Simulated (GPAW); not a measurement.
Computed results, one entry a study.

### How the form of the self-energy moves the gap of TiO2 (Anatase)

Symmetry: I4_1/amd, No. 141, tetragonal system. Conventional cell: a = 3.784 Å, b = 3.784 Å, c = 9.515 Å, α = 90.00°, β = 90.00°, γ = 90.00°. Ti has 6 O at 1.93 to 1.98 Å nearest. Nearest to O lie 3 Ti at 1.93 to 1.98 Å. Farther neighbours and most contacts between anions are not listed.

- method: DFT, LDA, plane waves, PAW (and 3 further levels or steps)
- program: GPAW 26.7.0
- settings of one run: cutoff 600 eV, GPAW PAW setups 1.2.1 data release, 6×6×6 k-mesh, nbands 239
- cost: 6 runs, 37 min in all on 8 MPI ranks of Arm Neoverse V2, shared host (the runs of this entry)
- notes: The cell and positions come from the Crystallography Open Database and are kept as given unless a step says otherwise. Bands and cutoff are finite, so the gap is not at the basis limit. The miss can reach some tenths of an eV and take either sign; the mesh is an error of its own. The program warns of a poor linear fit in the extrapolation of some level, so the extrapolated values are rough.
- G0W0, Godby-Needs plasmon pole: 3.967 eV
- one-shot HSE06: 4.675 eV
- G0W0, extrapolated in the cutoff: 4.158 eV
- one-shot Hartree-Fock: 14.678 eV
- G0W0, full frequency, Hilbert transform: 3.873 eV
- known limits: not at the basis limit

One-shot HSE06: +0.708 eV against G0W0, Godby-Needs plasmon pole. G0W0, extrapolated in the cutoff: +0.191 eV against G0W0, Godby-Needs plasmon pole, at other bands or cutoff, so not like for like.

[Runs of the session that timed out or met a known fault of the program may be left out.]

[Hosts, paths, dates, database ids (printed as entryN), source tags and the programs' standing remarks are cut or masked in the printed files.]
